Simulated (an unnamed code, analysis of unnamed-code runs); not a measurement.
# The substitutional impurity N_C in SiC (F-43m) at charge +1, part 2 of 2

How does the lattice of SiC (F-43m) respond to N_C at charge +1, and which states lie at the filling edge? The model is a cell of 54 host atoms with 1 C taken out and 1 N put in.

unnamed code; plane-wave PAW DFT, PBE; relaxation and single points of a defect supercell at fixed charge in a uniform background.

So far: Starting point; Relaxation, PBE.

## 3. Levels and charges at this geometry

Level of this step: plane-wave PAW DFT, PBE; single point of a charged defect supercell on the structure relaxed with PBE; PAW set soft_1 (unnamed code).

Defect states can disperse in a cell of this size, so the energy is taken again at a 2×2×2 shifted mesh, on the relaxed structure. This run also reports how far each state near the gap is spread.

The sampling is now a 2×2×2 shifted mesh.

Contents of qp1.point/input.yaml:

```yaml
crystal:
  checkpoint: "../qp1.relax_smeared.run"
  host: checkpoint
total_charge: 1
basis:
  ecutwfc: 420
  xc_grid: 2
hamiltonian:
  xc: pbe
  pseudopotentials: { kind: paw, paw: { folder: soft_1 } }
kpoints:
  mp_grid: { grid: [2, 2, 2], shift: [0.5, 0.5, 0.5] }
scf:
  occupations: { method: fermi_dirac, width: 0.01 }
  max_iter: 80
output:
  forces: true
  eigenvalues: true
  charged_corrections:
    epsilon: 7.06
    static_epsilon: 10.43
    defect_position: [0.416667, 0.416667, 0.416667]
  eigenstates: { localisation: true }
  populations: true
  band_densities: [{ bands: [v1, v1] }, { bands: [c1, c1] }]
  write_density: true
  write_potential: true
  volumetric_format: npy
checkpoint:
  read: "../qp1.relax_smeared.run"
  write: "../qp1.point.run"
  compress: false
  write_wavefunctions: false
  write_every: 100000
```

Run with:

```bash
$ dft run input.yaml --threads 4 --pin off --max-ram 7536MiB --backend cpu --events-out ev --progress --plain --runs-dir out
```

Numbers of over 12 decimals in the logs are rounded to 6 here.

Log:

```text
[...]
Warning: the atoms were moved onto the symmetric positions of the space group found under crystal.symmetry.tolerance 1.0e-5 (fractional; [...]
Warning: crystal.symmetry: narrowed to the stabiliser of the k-point mesh — unitary ops 24 → 6; [...]
Warning: checkpoint.read: the run can stay near the saved state's solution: 49 site(s) moved relative to the saved geometry (max |Δs| = 4.707e-6 fractional); [...]
crystal.checkpoint: the structure is that of <dir>, a `relax` run, at its step 5: its result, under pbe at a charge of 1 e; 54 atoms read, 0 with a starting moment; crystal.structure_sha256 for this input is
[...]
Crystal: 54 atoms, lattice volume = 566.950 Å³
Basis set: ecut = 420 eV, 11017 PW (Γ), exchange–correlation on 128×128×128 points (8 copies of the dense FFT grid, shifted against one another)
Bands: 162, of which v1, the nominal top of the filled ones, is band 108 counted from 1 (107 counted from 0)
Symmetry: 6 space group operations
k-points: 2 of 8 (time reversal used)
[...]
iter 1 solved again at ethr=4.04e-4 eV; its pass at ethr=3.10e-3 eV (dr2=8.73e-1 eV) is discarded
[...]
SCF iter   7: F=-24098.064103 eV  HF=-24098.064103 eV  |F-HF|=3.87e-8  |Δ(HF+E_count)|=   7.56e-7  Δρ=3.46e-6  dr2=7.43e-8  ethr=4.63e-11  ⟨swp⟩=14.0  Hψ=2504  notcnv=0
SCF 1 converged in 7 iterations: F = -24098.064103 eV  dr2 = 7.43e-8
[...]
SCF converged after 7 iterations
Free energy (F): -24098.064103 eV
[...]
Internal energy: -24098.064103 eV  (E = F + TS)
E sigma→0 (E₀):  -24098.064103 eV
Fermi energy:    10.140726 eV
[...]
--- Forces (eV/Å), atoms counted from 1 ---
  atom   1  Si     0.00259450     0.00259450     0.00259450
  atom   2  C     -0.00852381    -0.00852381    -0.00852381
  [... 24 atoms left out ...]
  atom  27  Si     0.04952467     0.04952467     0.04952467
  atom  28  N     -0.00019738    -0.00019738    -0.00019738
  atom  29  Si    -0.05647620    -0.05647620     0.05235168
  [... 2 atoms left out ...]
  atom  32  C     -0.03989034    -0.03263279     0.03910414
  atom  33  Si    -0.05647620     0.05235168    -0.05647620
  atom  34  C      0.04103630     0.04669351     0.04103630
  [... 5 atoms left out ...]
  atom  40  C     -0.03263279     0.03910414    -0.03989034
  [... 3 atoms left out ...]
  atom  44  C     -0.03263279    -0.03989034     0.03910414
  atom  45  Si     0.05235168    -0.05647620    -0.05647620
  atom  46  C      0.04669351     0.04103630     0.04103630
  [... 8 atoms left out ...]
  max |Σ_I F_I| component: 4.76e-6 eV/Å
--- Charged-cell corrections in eV (Makov–Payne, q = +1.000 e, ε = 7.060 of the electrons, 10.430 with the ions) ---
[...]
E_corr1          = +0.355884  (monopole, q²α_M/2εL)
  F Makov-Payne    = n/a  (the rows are of the electrons' constant alone; dft place-levels tells what screens the charge)
[...]
--- Band table (eV) ---
[...]
--- Löwdin populations: 54 sites ---
  site symbol       q [e]
     0     Si      2.9928
     1      C      4.9086
  [... 24 atoms left out ...]
    26     Si      2.9341
    27      N      5.7548
    28     Si      2.9346
  [... 2 atoms left out ...]
    31      C      4.9074
    32     Si      2.9346
    33      C      4.9075
  [... 5 atoms left out ...]
    39      C      4.9074
  [... 3 atoms left out ...]
    43      C      4.9074
    44     Si      2.9346
    45      C      4.9075
  [... 8 atoms left out ...]
  spilling = 0.009363 (of n_electrons = 216.000000)
--- Band densities, each state counted as filled ---
  window                                       electrons  max residual (eV)  cut levels
  bands: [v1, v1]                               2.000000             3.1e-9           1
  bands: [c1, c1]                               2.000000             4.3e-4           0
```

Elapsed: 18 s, on 4 threads of Arm Neoverse V1, shared host; peak memory 1.2 GiB; 62 s of CPU time.

Under PBE at a 2×2×2 shifted mesh the largest force component on this structure is 0.06 eV/Å.

States next to the filling edge at the first k-point, on the run's own zero (eigenstates.tsv). The participation number counts the atoms that a state is spread over, of 54; bands count from 0.

```csv
spin,band,energy (eV),occupation,participation,largest share on,share
both,102,8.503,2.00,37.9,C12,0.04
both,103,8.567,2.00,36.3,C2,0.05
both,104,8.677,2.00,39.9,C6,0.04
both,105,8.677,2.00,39.9,C38,0.04
both,106,9.179,2.00,37.4,C50,0.04
both,107,9.179,2.00,37.4,C18,0.04
both,108,11.540,0.00,41.2,Si29,0.05
both,109,11.770,0.00,50.0,Si29,0.03
both,110,11.770,0.00,50.0,Si33,0.03
both,111,12.339,0.00,45.6,Si29,0.04
both,112,12.483,0.00,51.5,Si29,0.03
```

Under PBE at the first k-point of a 2×2×2 shifted mesh, the highest filled state is spread over 37 of 54 atoms, and the lowest empty one, 2.36 eV above it, is spread over 41 of 54 atoms.

Löwdin populations of the atoms near the centre, and their excess over far atoms of the same element, which can also hold differences between inequivalent host sites (the log counts sites from 0):

```csv
atom,distance from the centre (Å),electrons,excess
N28,0.01,5.755,-
Si45,1.92,2.935,-0.060
Si33,1.93,2.935,-0.060
Si27,1.93,2.934,-0.061
Si29,1.93,2.935,-0.060
C44,3.08,4.907,-0.002
C46,3.08,4.908,-0.002
C40,3.08,4.907,-0.002
```

Smooth density of the highest filled band in the ac plane at fractional y = 0.417, through the centre, with atoms of C and N within 0.45 Å of it.

Values in units of 1e-2 Å⁻³, 13 rows by 16 columns, each cell a mean:
```
0.1 0.1 0.4 0.4 0.1 0.1 0.0 0.2 0.3 0.2 0.1 0.1 0.1 0.2 0.1 0.1
0.5 0.2 0.0 0.0 0.2 0.6 0.4 0.0 0.0 0.1 0.6 0.7 0.2 0.0 0.0 0.2
1.1 1.1 0.2 0.0 0.2 1.2 1.7 0.4 0.1 0.1 0.6 2.1 0.8 0.2 0.0 0.2
0.3 1.2 1.1 0.4 0.1 0.3 1.0 2.1 1.0 0.2 0.1 0.6 2.0 1.3 0.4 0.1
0.1 0.2 0.5 0.4 0.1 0.0 0.1 0.6 0.7 0.3 0.1 0.1 0.4 0.8 0.4 0.1
0.5 0.2 0.0 0.1 0.1 0.1 0.0 0.0 0.1 0.1 0.4 0.4 0.1 0.0 0.1 0.3
1.6 1.1 0.1 0.0 0.0 0.3 0.5 0.1 0.0 0.1 0.8 1.9 0.5 0.1 0.0 0.3
0.6 1.7 1.0 0.2 0.0 0.2 0.7 0.7 0.1 0.0 0.2 1.2 1.7 0.6 0.1 0.1
0.1 0.6 1.2 0.6 0.1 0.0 0.1 0.4 0.2 0.0 0.0 0.2 1.1 1.1 0.4 0.1
0.3 0.1 0.1 0.1 0.1 0.2 0.1 0.0 0.0 0.1 0.2 0.1 0.1 0.2 0.1 0.2
1.4 0.6 0.1 0.0 0.2 0.9 0.7 0.1 0.0 0.1 0.5 0.8 0.2 0.0 0.0 0.5
1.6 1.9 0.7 0.2 0.1 0.9 1.8 1.0 0.3 0.1 0.3 1.3 1.0 0.3 0.1 0.2
0.2 1.2 2.0 0.8 0.1 0.1 0.4 1.7 1.1 0.3 0.0 0.2 1.1 0.9 0.3 0.1
```
Columns run along a (9.3 Å), rows up along c (9.3 Å). Atoms in or near the plane, at fractional coordinates: C at (0.08, 0.08), C at (0.08, 0.42), C at (0.08, 0.75), C at (0.42, 0.08), N at (0.42, 0.42), C at (0.42, 0.75), C at (0.75, 0.08), C at (0.75, 0.42), C at (0.75, 0.75).

Smooth density of the lowest empty band in the ac plane at fractional y = 0.417, through the centre, with atoms of C and N within 0.45 Å of it.

Values in units of 1e-2 Å⁻³, 13 rows by 16 columns, each cell a mean:
```
0.5 0.1 0.1 0.2 0.4 0.5 0.4 0.2 0.1 0.4 0.6 0.2 0.1 0.2 0.5 0.9
0.4 0.1 0.1 0.2 0.2 0.3 0.4 0.2 0.1 0.1 0.2 0.2 0.1 0.1 0.2 0.4
0.5 0.6 0.3 0.2 0.2 0.3 0.9 0.6 0.1 0.1 0.1 0.4 0.5 0.2 0.1 0.1
0.3 0.4 0.3 0.2 0.2 0.2 0.4 0.4 0.2 0.2 0.2 0.3 0.5 0.3 0.1 0.2
0.4 0.1 0.1 0.4 0.7 0.5 0.2 0.1 0.2 0.5 0.6 0.2 0.1 0.1 0.3 0.7
0.4 0.1 0.1 0.3 0.5 0.4 0.2 0.1 0.1 0.2 0.4 0.2 0.1 0.1 0.2 0.3
0.4 0.3 0.1 0.2 0.1 0.4 1.2 0.4 0.1 0.1 0.1 0.3 0.4 0.2 0.1 0.1
0.8 0.7 0.3 0.2 0.2 0.5 3.1 2.4 0.2 0.2 0.2 0.3 0.9 0.6 0.3 0.3
0.4 0.3 0.2 0.2 0.5 0.4 0.5 0.7 0.2 0.5 0.5 0.2 0.3 0.3 0.3 0.5
0.3 0.1 0.1 0.3 0.3 0.4 0.3 0.2 0.2 0.6 0.6 0.2 0.2 0.2 0.2 0.4
0.3 0.2 0.1 0.2 0.2 0.2 0.2 0.2 0.2 0.2 0.3 0.2 0.3 0.2 0.1 0.1
0.4 0.6 0.3 0.1 0.1 0.3 0.6 0.4 0.1 0.1 0.1 0.3 0.6 0.3 0.1 0.1
0.4 0.4 0.3 0.2 0.3 0.4 0.8 0.5 0.3 0.4 0.4 0.3 0.5 0.5 0.4 0.4
```
Columns run along a (9.3 Å), rows up along c (9.3 Å). Atoms in or near the plane, at fractional coordinates: C at (0.08, 0.08), C at (0.08, 0.42), C at (0.08, 0.75), C at (0.42, 0.08), N at (0.42, 0.42), C at (0.42, 0.75), C at (0.75, 0.08), C at (0.75, 0.42), C at (0.75, 0.75).

Valence density in the ac plane at fractional y = 0.417, through the centre, with atoms of C and N within 0.45 Å of it. It is the smooth field of the valence electrons, not physical close to the nuclei.

Values in e/Å³, 13 rows by 16 columns, each cell a mean:
```
0.4 0.4 0.3 0.3 0.3 0.3 0.4 0.3 0.3 0.3 0.3 0.4 0.3 0.3 0.3 0.3
0.7 0.4 0.1 0.1 0.3 0.6 0.5 0.2 0.1 0.2 0.5 0.7 0.3 0.1 0.1 0.4
1.2 1.4 0.6 0.2 0.3 0.9 1.5 0.9 0.3 0.2 0.6 1.4 1.2 0.4 0.2 0.4
1.0 1.6 1.3 0.6 0.4 0.8 1.5 1.5 0.8 0.4 0.5 1.3 1.6 1.1 0.4 0.4
0.4 0.6 0.6 0.5 0.3 0.4 0.6 0.6 0.5 0.4 0.3 0.5 0.6 0.6 0.4 0.3
0.5 0.3 0.1 0.1 0.3 0.4 0.4 0.2 0.1 0.2 0.4 0.5 0.2 0.1 0.2 0.4
1.1 1.1 0.4 0.1 0.2 1.0 1.7 0.7 0.1 0.2 0.6 1.2 0.8 0.2 0.1 0.4
1.2 1.6 1.2 0.5 0.3 1.0 3.0 2.5 0.6 0.3 0.6 1.5 1.6 0.9 0.3 0.4
0.5 0.9 0.9 0.6 0.3 0.4 0.9 1.3 0.7 0.4 0.4 0.7 1.0 0.8 0.5 0.3
0.4 0.3 0.2 0.2 0.3 0.4 0.3 0.2 0.2 0.3 0.4 0.4 0.3 0.2 0.2 0.3
0.9 0.7 0.2 0.1 0.3 0.8 0.9 0.3 0.1 0.2 0.6 1.0 0.5 0.1 0.1 0.4
1.3 1.6 0.9 0.3 0.3 0.9 1.6 1.2 0.4 0.2 0.6 1.5 1.4 0.6 0.2 0.4
0.8 1.3 1.2 0.6 0.4 0.6 1.1 1.3 0.8 0.4 0.4 1.0 1.3 1.0 0.5 0.4
```
Columns run along a (9.3 Å), rows up along c (9.3 Å). Atoms in or near the plane, at fractional coordinates: C at (0.08, 0.08), C at (0.08, 0.42), C at (0.08, 0.75), C at (0.42, 0.08), N at (0.42, 0.42), C at (0.42, 0.75), C at (0.75, 0.08), C at (0.75, 0.42), C at (0.75, 0.75).

From the caveats of place-levels on the PBE run of this state at a 2×2×2 shifted mesh, each cut to its opening words:

- charge +1: how wide its charge is, is not read beside other atoms or cores, and a band state would take no correction
- charge +1: its alignment with the host at atomic sites is doubtful: the mean over the far sites moves by -0.1293 eV from their farther parts to their nearer, more than [...]

## 4. Outcome

```json
{
 "charge": "+1",
 "total moment": "none, the run has no spin polarisation",
 "energy gained in the first finished relaxation of this state as set up": "1.83 eV, from the randomly displaced start",
 "largest displacement from the ideal sites": "0.03 Å",
 "neighbours of N28": "Si 1.93, Si 1.93, Si 1.93, Si 1.93, C 3.08, C 3.08, C 3.08, C 3.08, C 3.08, C 3.08, C 3.08, C 3.08, C 3.08, C 3.08 Å",
 "move of N28 off its site": "0.00 Å",
 "highest filled state at the first k-point": "spread over 37 of 54 atoms",
 "lowest empty state at the first k-point": "2.36 eV above it, spread over 41 of 54 atoms"
}
```

**Reading.** At charge +1 the cell relaxes by 1.83 eV from its start (a figure that depends in part on that start) in its first finished relaxation; after the last one (PBE) atoms stand up to 0.03 Å from the ideal sites; at the first k-point the highest filled state is spread over 37 of 54 atoms and the lowest empty one lies 2.36 eV above it. place-levels (PBE) holds charge +1 at 0 μB, and puts (+1/0) at 1.46 eV (with band filling) above the valence top, with a gap of 1.37 eV. The energy fell by 1.829 eV from the randomly displaced start; against the sites as typed, Si29 ends farthest off, by 0.03 Å, once the mean shift is taken out. Against a neutral run at the same places, place-levels reads the difference in charge as wide (2.67 Å where it is widest against the cell, wide from 1.31 Å); the carrier so read can be that of either run. What this leaves open: PBE makes the gap too small and tends to spread out bound carriers.

[Logs are printed without paths, hosts, clocks, repeated set-up lines and the standing remarks that a program may print on its own settings, such as how far it seeks lower states.]

[Hosts, paths, dates, database ids (printed as entryN), source tags and the programs' standing remarks are cut or masked in the printed files.]

[A defect's name tells the site on which it was built; relaxed atoms can leave that site.]

[For some hosts the program warned that the k-mesh of the response run may be too coarse for force constants and the static dielectric constant; such warnings are not shown here.]
